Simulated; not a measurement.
# Li2Se (Fm-3m): from the cell to its phonons, part 2 of 2

Aim: the phonons of Li2Se (Fm-3m) at a cell relaxed beforehand at this level. After the zone centre comes a 4×4×4 q mesh on a 8×8×8 k mesh.

DFT LDA, scalar-relativistic, plane waves, PAW.

So far. Step 2 (Zone-centre response): Before it was imposed, the acoustic sum rule was missed by 2.7e-5 eV/Å² and the charge sum rule by 4.9e-6 e. Small misses are needed for a sound result but don't prove that mesh and cutoff are converged. The lowest optical mode is real, 302 cm⁻¹.

## (3) The dispersion

Stability and thermal properties need the whole zone. Linear response on a 4×4×4 q mesh gives force constants as far as a supercell of that size would, and the tensors from the zone-centre run are typed in so that the long-range dipole term is interpolated apart.

input.yaml

```yaml
crystal:
  lattice:
    - [0.0, 2.9244602819, 2.9244602819]
    - [2.9244602819, 0.0, 2.9244602819]
    - [2.9244602819, 2.9244602819, 0.0]
  atoms:
    - { symbol: Li, position: [0.25, 0.25, 0.25] }
    - { symbol: Li, position: [0.75, 0.75, 0.75] }
    - { symbol: Se, position: [0.0, 0.0, 0.0] }
kpoints:
  mp_grid: { grid: [8, 8, 8] }
hamiltonian:
  xc: lda
scf:
  occupations: { method: fixed }
output:
  eigenvalues: true
phonons:
  method: dfpt
  qmesh: [4, 4, 4]
  temperatures: { t_max: 1000, t_step: 50 }
  qpath:
    path:
      - [[0.0, 0.0, 0.0], [0.5, 0.0, 0.5], [0.625, 0.25, 0.625]]
      - [[0.375, 0.375, 0.75], [0.0, 0.0, 0.0], [0.5, 0.5, 0.5], [0.5, 0.25, 0.75], [0.5, 0.0, 0.5]]
    npoints: 10
  non_analytic_term:
    high_frequency_dielectric_tensor: [[4.4519, 0.0, 0.0], [0.0, 4.4519, 0.0], [0.0, 0.0, 4.4519]]
    born_effective_charges:
      - { species: Li, tensor: [[0.9208, 0.0, 0.0], [0.0, 0.9208, 0.0], [0.0, 0.0, 0.9208]] }
      - { species: Li, tensor: [[0.9208, 0.0, 0.0], [0.0, 0.9208, 0.0], [0.0, 0.0, 0.9208]] }
      - { species: Se, tensor: [[-1.8416, 0.0, 0.0], [0.0, -1.8416, 0.0], [0.0, 0.0, -1.8416]] }
    source: "zone-centre run at this cell"
```

Launch:

```
$ dft run input.yaml --threads 4 --pin off --max-ram 7168MiB --backend cpu --events-out ev --progress --plain --runs-dir out
```

Numbers of over 12 decimals in the logs are rounded to 6 here.

The log of the run:

```text
Warning: phonons: the dynamical matrix that this run interpolates holds no multipole term above the dipole-dipole one, and a site of this crystal is no centre of inversion, so its interpolated transverse optical and acoustic branches and sound speeds can stay off near Gamma, and the density of states and the thermodynamics with them. What a run solves at a wave vector of phonons.qpoints, Gamma apart, where the deck admits one, is free of this, and under fd what a larger phonons.supercell samples
[...]
Crystal: 3 atoms, lattice volume = 50.023 Å³
Basis set: ecut = 420 eV, 941 PW (Γ), exchange–correlation on 60×60×60 points (8 copies of the dense FFT grid, shifted against one another)
Bands: 15, of which v1, the nominal top of the filled ones, is band 11 counted from 1 (10 counted from 0)
Symmetry: 48 space group operations
k-points: 29 of 512
[...]
SCF iter   1: F=—  HF=-5790.475889 eV  |F-HF|=—  |Δ(HF+E_count)|=         —  Δρ=5.59e-3  dr2=5.29e-3  ethr=1.77e-3  ⟨swp⟩=3.8  Hψ=1896  notcnv=0  defer=26
[...]
SCF iter   8: F=-5790.465097 eV  HF=-5790.465097 eV  |F-HF|=1.82e-12  |Δ(HF+E_count)|=  6.73e-11  Δρ=2.74e-8  dr2=1.55e-13  ethr=1.00e-12  ⟨swp⟩=5.2  Hψ=1776  notcnv=0
SCF 1 converged in 8 iterations: F = -5790.465097 eV  dr2 = 1.55e-13
[...]
NSCF: frozen V_eff on 29 k-points
[...]
DFPT response loops at q = (0, 0, 0) (fractional): preconditioner auto → none (the input reference at scf.mixing.eps_inf says where Resta's filter doesn't serve); β = 0.50; Broyden in place of MSR1
[...]
SCF converged after 8 iterations
Free energy (F): -5790.465097 eV
[...]
Internal energy: -5790.465097 eV  (E = F + TS)
E sigma→0 (E₀):  -5790.465097 eV
Fermi energy:    3.835072 eV
[...]
--- Band table (eV; the first three rows and the last of 29) ---
  k-point 0: bands = [... 7 lower, -7.8334, 3.8351, 3.8351, 3.8351, 7.3670, 9.3475, 9.3475, 9.3475]
  k-point 1: bands = [... 7 lower, -7.7790, 3.1075, 3.7276, 3.7276, 7.8643, 9.5975, 9.5975, 9.7983]
  k-point 2: bands = [... 7 lower, -7.6398, 1.8887, 3.5003, 3.5003, 8.4971, 9.9302, 9.9302, 10.8505]
  k-point 28: bands = [... 7 lower, -7.2873, 1.7434, 1.7434, 1.8191, 8.9707, 10.2541, 12.0918, 12.0918]
--- Phonons (Γ-DFPT): 2 representative perturbations + reference (Σ response iterations 6) ---
  ASR residual: 2.336e-5 → 0.000e0 eV/Å²; symmetrization residual: 4.959e-9 eV/Å²
  ASR residual per site (eV/Å²): 3.90e-6 3.90e-6 2.34e-5
  Γ frequencies (cm⁻¹): 0.00 0.00 0.00 302.21 302.21 302.21 364.38 364.38 364.38
--- Phonons (arbitrary-q DFPT): 8 irreducible q on the 4×4×4 mesh ---
  q = [0.0000, 0.0000, 0.0000] (star 1, of the zone-centre solve; hermiticity 2.50e-9, symmetrization 1.83e-11): -0.00 -0.00 -0.00 302.21 302.21 302.21 364.38 364.38 364.38
  q = [0.0000, 0.0000, 0.2500] (star 8, 2 solved perturbations on 288 of 512 k-point pairs; hermiticity 9.06e-8, symmetrization 1.05e-11): 63.63 63.63 112.58 311.84 311.84 336.35 351.17 351.17 406.66
[...]
q = [0.0000, 0.2500, 0.2500] (star 6, 4 solved perturbations in 528 linear systems a pass and spin channel, the states on 164 of 512 k-point pairs; hermiticity 8.96e-8, symmetrization 6.42e-13): 81.38 81.38 116.93 285.79 285.79 317.14 366.07 366.07 431.45
[...]
sum rule: each row above includes the acoustic sum rule's correction from the zone centre's row sums; it moved no ω² by more than (0.39 cm⁻¹)²
  mesh force constants: q→R imaginary residual 2.14e-18; ASR residual 2.336e-5 → 0.000e0 eV/Å²; symmetrization residual 2.665e-15 eV/Å²
  interpolated dispersion: 63 rows × 9 modes
  density of states and harmonic sums: on the 20×20×20 q-mesh, interpolated from the force constants of a 4×4×4 supercell (with the dipole–dipole term of supplied tensors)
  largest difference from the sums on the solved wave vectors: F 1.21e-2 eV, S 1.61e-5 and C_V 3.99e-6 eV/K
  zero-point energy: 0.146714 eV/cell   skipped modes (ω ≤ 0): 3   left out of the sums: 4.17e-5 of the cell's modes: C_V's classical limit lies that fraction below 3 k_B per atom; for a crystal, a wire or a layer, F and S can be off by more, and a phonons.interpolated_qmesh denser along its periods is the remedy for the sampling
```

It took 78 s on 4 threads of Arm Neoverse V2, shared host; peak memory 1.1 GiB; 5.1 min of CPU time.

Numbers from this step:

```yaml
sum_rule_residual_before_enforcement: 2.34e-5 eV/Å²
lowest_frequency_on_the_path: 0 cm⁻¹
highest_frequency_on_the_path_or_at_a_solved_wavevector: 474.7 cm⁻¹
mean_frequency: 263 cm⁻¹
debye_temperature_second_moment: 534 K
logarithmic_mean_frequency: 229.5 cm⁻¹
lowest_mode_on_the_q_mesh_acoustic_modes_at_gamma_apart: 63.63 cm⁻¹
zero_point_energy_per_atom: 48.9 meV
heat_capacity_at_300_k: 21.49 J/(mol atoms K)
vibrational_entropy_at_300_k: 24.40 J/(mol atoms K)
edges_of_the_widest_gap_between_branches_on_path_and_mesh: 155.4, 257.1 cm⁻¹
```

Frequencies (cm⁻¹) solved at each irreducible wavevector; negative means imaginary. Frequencies by wavevector, by row:

```tsv
q in reciprocal lattice units	star	mode 1	mode 2	mode 3	mode 4	mode 5	mode 6	mode 7	mode 8	mode 9
0 0 0	1	0	0	0	302.2	302.2	302.2	364.4	364.4	364.4
0 0 0.25	8	63.6	63.6	112.6	311.8	311.8	336.4	351.2	351.2	406.7
0 0 -0.5	4	85.2	85.2	155.4	327.2	330.3	330.3	331.1	331.1	403.7
0 0.25 0.25	6	81.4	81.4	116.9	285.8	285.8	317.1	366.1	366.1	431.4
0 0.25 -0.5	24	103.3	117.5	146.2	280.8	286.1	292.2	361.7	364.9	434
0 0.25 -0.25	12	92.5	110.3	138.7	276.3	313.3	324.7	344.4	355.6	417.1
0 -0.5 -0.5	3	117.7	117.7	153.7	261	265.9	265.9	369.8	369.8	474.7
0.25 -0.5 -0.25	6	126.3	135.4	135.4	257.1	269.8	323.1	323.1	393.9	431.4
```

Interpolated from a 4×4×4 q mesh, with the LO-TO term (at Γ the limit along the path; where Γ stands inside the path, tables give the limit on arrival). Phonon branches along the path, in cm⁻¹:

```tsv
point	branch 1	branch 2	branch 3	branch 4	branch 5	branch 6	branch 7	branch 8	branch 9
Γ	0	0	0	302	302	364	364	364	394
halfway	81	81	117	286	286	317	366	366	431
X	118	118	154	261	266	266	370	370	475
halfway	116	124	150	261	270	272	368	369	466
U	111	136	141	263	281	286	363	366	446
jump to K	111	136	141	263	281	286	363	366	446
halfway	77	88	122	283	331	332	346	354	408
Γ	0	0	0	302	302	364	364	364	394
halfway	64	64	113	312	312	336	351	351	407
L	85	85	155	327	330	330	331	331	404
halfway	102	114	150	283	288	326	330	375	420
W	126	135	135	257	270	323	323	394	431
halfway	122	123	148	259	268	284	357	378	457
X	118	118	154	261	266	266	370	370	475
```

The phonon branches as a text plot (rows in cm⁻¹):

```
    465 |        ********                                     ***
    445 |       *        **                                 **
    425 |    ***           ****                       ******
    405 |  **                  ******     ************
    386 |**                          *****             *******
    366 |**********************  **********         ***       ***
    346 |   *               ********      ******  ***       **
    326 |    ***             *****           ***************
    307 |***    *           ***   ************     **      **
    287 |   ******       ***   ******                ***     **
    267 |        **************                        **********
    247 |                                                 *
    227 |
    208 |
    188 |
    168 |
    148 |        **************               ***********   *****
    129 |       *     *******  **            *         ********
    109 |    *** *************** *          *        ****      **
     89 |      **            **** **       *   *******
     69 |   ***                 **  *     * ***
     49 |  **                     **     ***
     30 | **                        **  **
     10 |**                          ****
         Γ           X  U|K            Γ         L        W     X
```

Tetrahedra on a 20×20×20 mesh, mean over bins of 5 cm-1. Interpolated from a 4×4×4 q mesh. Phonon density of states against wavenumber; read off at these points:

```tsv
wavenumber (cm⁻¹)	phonon density of states (1/cm⁻¹/cell)
2	1.0e-5
18	3.8e-4
38	0.00203
52	0.00467
68	0.00967
82	0.0225
102	0.0402
112	0.0445
118	0.0427
132	0.0244
142	0.0606
148	0.05
168	0
182	0
198	0
218	0
232	0
248	0
262	0.0230
282	0.0514
298	0.0441
312	0.0367
332	0.0233
348	0.0353
362	0.0636
378	0.0207
398	0.00371
412	0.0264
428	0.0216
442	0.00987
462	0.00406
478	0
```

The partial phonon density of states has structure finer than the step of the table below, so its rows give means over 20 cm⁻¹, whole bins alone (the curve runs from -10 to 498 cm⁻¹). Peaks (cm⁻¹: height): Li 284.0: 0.0489, 363.9: 0.0598, 411.9: 0.0252; Se 111.5: 0.0409, 143.4: 0.0502.

Phonopy on the run's constants, 17x17x17 mesh, Gaussian sigma 3.6 cm-1. Interpolated from a 4×4×4 q mesh. Table of partial phonon density of states by wavenumber; means over each step; values in 1/cm⁻¹/cell:

```tsv
wavenumber (cm⁻¹)	Li	Se
0	5.2e-6	3.1e-5
20	8.6e-5	5.2e-4
40	3.5e-4	0.00222
60	8.4e-4	0.00623
80	0.00199	0.0191
100	0.00280	0.0358
120	0.00190	0.0342
140	8.9e-4	0.0358
160	8.4e-5	0.00708
180	0	0
200	0	0
220	0	0
240	3.8e-5	0
260	0.0161	2.5e-4
280	0.0469	0.00169
300	0.0403	0.00198
320	0.0339	0.00131
340	0.0329	8.8e-4
360	0.0509	0.00106
380	0.0200	4.7e-4
400	0.0101	5.6e-4
420	0.0225	5.7e-4
440	0.0120	1.4e-4
460	0.00471	2.7e-5
480	4.8e-4	6.5e-7
```

Harmonic thermodynamic functions per atom, from the density of states. Interpolated from a 4×4×4 q mesh. Thermodynamic functions, by row:

```tsv
T (K)	F_vib (meV/atom)	S (J/mol-atom/K)	C_V (J/mol-atom/K)
0	48.9	0	0
50	48.65	1.812	3.995
100	46.55	6.427	9.997
200	34.69	16.29	18.24
300	13.44	24.4	21.49
400	-15.28	30.79	22.89
500	-49.97	35.98	23.59
600	-89.58	40.32	23.99
700	-133.3	44.04	24.23
800	-180.7	47.29	24.4
900	-231.2	50.17	24.51
1000	-284.6	52.76	24.59
```

Harmonic mean-square displacement, third of the trace. Interpolated from a 4×4×4 q mesh. Mean square displacements, by row:

```tsv
T (K)	Li1 U_eq (Å²)	Li2 U_eq (Å²)	Se3 U_eq (Å²)
0	0.00793	0.00793	0.00197
100	0.00899	0.00899	0.00347
300	0.01567	0.01567	0.00912
600	0.02858	0.02858	0.018
```

Symmetry leaves 8 wavevectors to solve. The lowest mode among them, the acoustic zeros apart, lies at q = (0, 0, 0.25) and is real, 63.6 cm⁻¹.

## (4) The same by displaced supercells

Finite displacements in a 2×2×2 supercell give force constants from forces alone. They are exact at the wavevectors that the supercell holds, where they check the linear-response result.

Edit input.yaml of step 3 so:

```diff
@@ -18,4 +18,4 @@
 phonons:
-  method: dfpt
-  qmesh: [4, 4, 4]
+  method: fd
+  supercell: [2, 2, 2]
   temperatures: { t_max: 1000, t_step: 50 }
```

The log of the run:

```text
[...]
Crystal: 24 atoms, lattice volume = 400.182 Å³
Basis set: ecut = 420 eV, 7799 PW (Γ)
Bands: 112, of which v1, the nominal top of the filled ones, is band 88 counted from 1 (87 counted from 0)
Symmetry: 384 space group operations
k-points: 8 of 64
[...]
SCF iter   1: F=—  HF=-46323.720772 eV  |F-HF|=—  |Δ(HF+E_count)|=         —  Δρ=2.85e-8  dr2=1.37e-12  ethr=1.00e-12  ⟨swp⟩=2.9  Hψ=2202  notcnv=0
[...]
SCF iter   2: F=-46323.720772 eV  HF=-46323.720772 eV  |F-HF|=1.46e-11  |Δ(HF+E_count)|=    0.00e0  Δρ=1.47e-8  dr2=6.77e-13  ethr=1.00e-12  ⟨swp⟩=3.0  Hψ=2336  notcnv=0
SCF 1 converged in 2 iterations: F = -46323.720772 eV  dr2 = 6.77e-13
[...]
Symmetry: 8 space group operations
k-points: 13 of 64 (time reversal used)
iter 1 solved again at ethr=2.82e-9 eV; its pass at ethr=3.10e-3 eV (dr2=4.96e-6 eV) is discarded
[...]
SCF iter   7: F=-46323.720755 eV  HF=-46323.720755 eV  |F-HF|=2.18e-11  |Δ(HF+E_count)|=    0.00e0  Δρ=1.79e-8  dr2=1.26e-12  ethr=1.00e-12  ⟨swp⟩=4.5  Hψ=5037  notcnv=0
SCF 2 converged in 7 iterations: F = -46323.720755 eV  dr2 = 1.26e-12
[...]
Symmetry: 2 space group operations
k-points: 24 of 64 (time reversal used)
[...]
SCF iter   7: F=-46323.720763 eV  HF=-46323.720763 eV  |F-HF|=7.28e-12  |Δ(HF+E_count)|=  2.18e-11  Δρ=1.33e-8  dr2=7.38e-13  ethr=1.00e-12  ⟨swp⟩=4.3  Hψ=9204  notcnv=0
SCF 3 converged in 7 iterations: F = -46323.720763 eV  dr2 = 7.38e-13
SCF converged after 2 iterations
Free energy (F): -46323.720772 eV
[...]
Internal energy: -46323.720772 eV  (E = F + TS)
E sigma→0 (E₀):  -46323.720772 eV
Fermi energy:    3.835072 eV
[...]
--- Band table (eV; the first three rows and the last of 8) ---
  k-point 0: bands = [... 84 lower, 3.2340, 3.8351, 3.8351, 3.8351, 6.5784, 6.5784, 6.5784, 7.3670, ... 20 higher]
  k-point 1: bands = [... 84 lower, 3.3067, 3.3067, 3.7276, 3.7276, 7.0927, 7.0927, 7.0927, 7.8643, ... 20 higher]
  k-point 2: bands = [... 84 lower, 3.5003, 3.5003, 3.5003, 3.5003, 8.1572, 8.1572, 8.1572, 8.1572, ... 20 higher]
  k-point 7: bands = [... 84 lower, 3.2138, 3.2138, 3.2138, 3.2138, 8.6723, 8.6723, 8.6723, 8.6723, ... 20 higher]
--- Phonons: 2 displaced members + reference (amplitude 0.0025 Å, Σ member SCF iterations 14) ---
  symmetry images taken by strict's conditions (phonons.symmetry_images: auto; settled by a core's charge or kinetic-energy density on sites where symmetry forbids the force that would show it, while other sites can bear one)
  ASR residual: 4.581e-5 → 0.000e0 eV/Å²; symmetrization residual: 2.165e-5 eV/Å²
  largest component of a force at the reference: 2.2e-17 eV/Å
  ASR residual per site (eV/Å²): 4.58e-5 4.58e-5 3.13e-5
  Γ frequencies (cm⁻¹): 0.00 0.00 0.00 302.21 302.21 302.21 364.38 364.38 364.38
[...]
```

It took 32 s on 4 threads; peak memory 1.5 GiB; 2.1 min of CPU time.

This step gave:

- atoms in the supercell: 24
- sum-rule residual before enforcement: 4.58e-5 eV/Å²

Interpolated from a 2×2×2 supercell, rough between the solved points, with the LO-TO term (at Γ the limit along the path; where Γ stands inside the path, tables give the limit on arrival). The phonon branches at the labelled points (cm⁻¹):

```tsv
point	branch 1	branch 2	branch 3	branch 4	branch 5	branch 6	branch 7	branch 8	branch 9
Γ	0	0	0	302	302	364	364	364	394
halfway	83	83	121	279	279	317	370	370	432
X	118	118	154	261	266	266	370	370	475
halfway	116	123	150	257	269	277	369	372	467
U	111	133	140	255	277	297	367	377	448
jump to K	111	133	140	255	277	297	367	377	448
halfway	77	88	126	274	329	336	352	364	402
Γ	0	0	0	302	302	364	364	364	394
halfway	65	65	116	312	312	344	351	351	399
L	85	85	155	327	330	330	331	331	404
halfway	101	113	148	269	292	327	342	391	415
W	123	133	133	247	278	325	325	415	430
halfway	120	122	146	252	274	285	358	385	460
X	118	118	154	261	266	266	370	370	475
```

The phonon branches as a text plot (rows in cm⁻¹):

```
    465 |        ********                                     ***
    445 |       *        **                                 **
    425 |    ***           **                          *****
    405 |  **                ********     *******************
    386 |**               *****      *****           **      **
    366 |********************  ************        **         ***
    346 |  **                *******      ******  ******    **
    326 |    ***            ********          **************
    307 |***    *         ** **     **********    ****      *
    287 |   **** *     *** **    ****               ******** **
    267 |       *********** *****                     **    *****
    247 |              *****                            *******
    227 |
    208 |
    188 |
    168 |
    148 |        **************               ***********   *****
    129 |      **      ******  **            *         ********
    109 |    **  *************** *          *        ****      **
     89 |   *  **            **** **       *   *******
     69 |    **                 **  *     * ***
     49 |  **                     **     ***
     30 | **                        **  **
     10 |**                          ****
         Γ           X  U|K            Γ         L        W     X
```

Tetrahedra on a 18×18×18 mesh, mean over bins of 5 cm-1. Interpolated from a 2×2×2 supercell, rough between the solved points. Phonon density of states against wavenumber; read off at these points:

```tsv
wavenumber (cm⁻¹)	phonon density of states (1/cm⁻¹/cell)
2	1.0e-5
18	3.0e-4
38	0.00189
52	0.00432
68	0.00924
82	0.0227
102	0.0413
112	0.0463
118	0.0440
132	0.0162
142	0.0701
148	0.0435
168	0
182	0
198	0
218	0
232	0
248	0.00293
262	0.0256
278	0.0463
282	0.0452
298	0.0374
312	0.0326
332	0.0236
348	0.0438
362	0.0554
378	0.0318
398	0.0166
408	0.0313
412	0.0225
428	0.0163
442	0.00979
462	0.00483
478	0
```

At Γ the two methods differ by at most 0.0 cm⁻¹.

## (5) What came out

```json
{
  "space group (within 0.01 Å)": "Fm-3m",
  "volume per atom": "16.7 Å³",
  "gap on the k-mesh": "2.74 eV",
  "highest optical mode at the zone centre (no LO-TO term)": "364 cm⁻¹",
  "top of the zone-centre spectrum with the field": "393 cm⁻¹",
  "lowest optical zone-centre mode": "302 cm⁻¹",
  "mean high-frequency dielectric constant": "4.45",
  "mean static dielectric constant": "7.55",
  "largest Born charge (third of the trace)": "-1.84 e",
  "lowest mode on the q mesh (acoustic modes at Γ apart)": "63.6 cm⁻¹",
  "highest frequency on the path or at a solved wavevector": "475 cm⁻¹",
  "zero-point energy per atom": "48.9 meV",
  "heat capacity at 300 K": "21.5 J/(mol atoms K)",
  "vibrational entropy at 300 K": "24.4 J/(mol atoms K)",
  "Debye temperature (second moment)": "534 K",
  "imaginary modes on the 4×4×4 q mesh": "none"
}
```

**Reading.** The structure is a minimum as far as tested: no mode is imaginary at the 8 irreducible wavevectors of the 4×4×4 mesh, and the softest away from the acoustic zeros lies at 64 cm⁻¹. Without the field, the optical modes at Γ span 302 to 364 cm⁻¹. The highest mode in this list at Γ, 364.4 cm⁻¹, is mostly motion of Li (100 % of the kinetic energy). With the macroscopic field of the longitudinal modes the top of the zone-centre spectrum lies at 393 cm⁻¹, against 364 cm⁻¹ without it. Lattice motion raises the mean dielectric constant from 4.452 to 7.546. The strongest infrared line is at 302 cm⁻¹. On the path and the mesh, the widest gap between branches runs from 155 to 257 cm⁻¹. Finite displacements and linear response differ by 0.0 cm⁻¹ in the highest zone-centre mode. The program warns that the interpolation holds no quadrupole term, so branches close to Γ can be off in this crystal. These are harmonic frequencies at zero temperature: anharmonic shifts, linewidths and thermal expansion are left out.

[Logs are printed without paths, hosts, clocks, repeated set-up lines and the standing remarks that a program may print on its own settings, such as how far it seeks lower states.]

[Hosts, paths, dates, database ids (printed as entryN), source tags and the programs' standing remarks are cut or masked in the printed files.]
